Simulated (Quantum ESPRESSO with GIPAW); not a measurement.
# SiS2: telling polymorphs apart by 29Si NMR

All values are calculated: GIPAW with PBEsol, plane-wave PAW files from pslibrary 1.0.0 recipes, without spin-orbit coupling and without the macroscopic shape term, which differs by a few ppm between crystals (Quantum ESPRESSO with GIPAW, a patched development version). 

Some cells are computed entries of the Materials Project and may be hypothetical forms.

2 structures of SiS2 from crystal databases, some of which may be hypothetical or stable only far from ambient conditions:

```csv
form,space group,atoms in the primitive cell,its edges (Å),geometry,Si sites
A,P2_1/c,12,"6.42, 7.95, 5.88",atoms relaxed,SiS4 (4 atoms)
B,I-42d,6,"5.80, 5.80, 5.80",atoms relaxed,SiS4 (2 atoms)
```

One of them gives these 29Si lines:

```csv
σ_iso (ppm),relative area,span (ppm)
309.2,1,64.1
```

**Question.** Which form is it?

Form B (I-42d). The calculated lines of all forms:

```csv
form,σ_iso (ppm),relative area,span (ppm)
A,316.1,1,133.0
B,309.2,1,64.1
```

What tells it apart: from A, the span (64 against 133 ppm).

Measured cost of this study's runs, whether or not they are used above (PBEsol, SiS2, cutoff 55 Ry), on shared hosts:

| program | run | atoms | k-mesh | hardware | wall time |
| --- | --- | --- | --- | --- | --- |
| Quantum ESPRESSO's pw.x | SCF | 6 | 6×6×6 | 4 MPI ranks of Arm Neoverse V1 | 52 s |
| Quantum ESPRESSO's gipaw.x | NMR shieldings | 6 | 6×6×6 | 4 MPI ranks of Arm Neoverse V1 | 9.4 min |
| Quantum ESPRESSO's pw.x | SCF | 12 | 4×3×4 | 4 MPI ranks of Arm Neoverse V2 | 75 s |
| Quantum ESPRESSO's gipaw.x | NMR shieldings | 12 | 4×3×4 | 4 MPI ranks of Arm Neoverse V2 | 18 min |

Each time is that of one step. Some steps read the files of earlier runs, which need not all be listed here.

[Logs are printed without paths, hosts, clocks, repeated set-up lines and the standing remarks that a program may print on its own settings, such as how far it seeks lower states.]

[Hosts, paths, dates, database ids (printed as entryN), source tags and the programs' standing remarks are cut or masked in the printed files.]

[This study's Quantum ESPRESSO runs used a patched development version (8.0dev).]
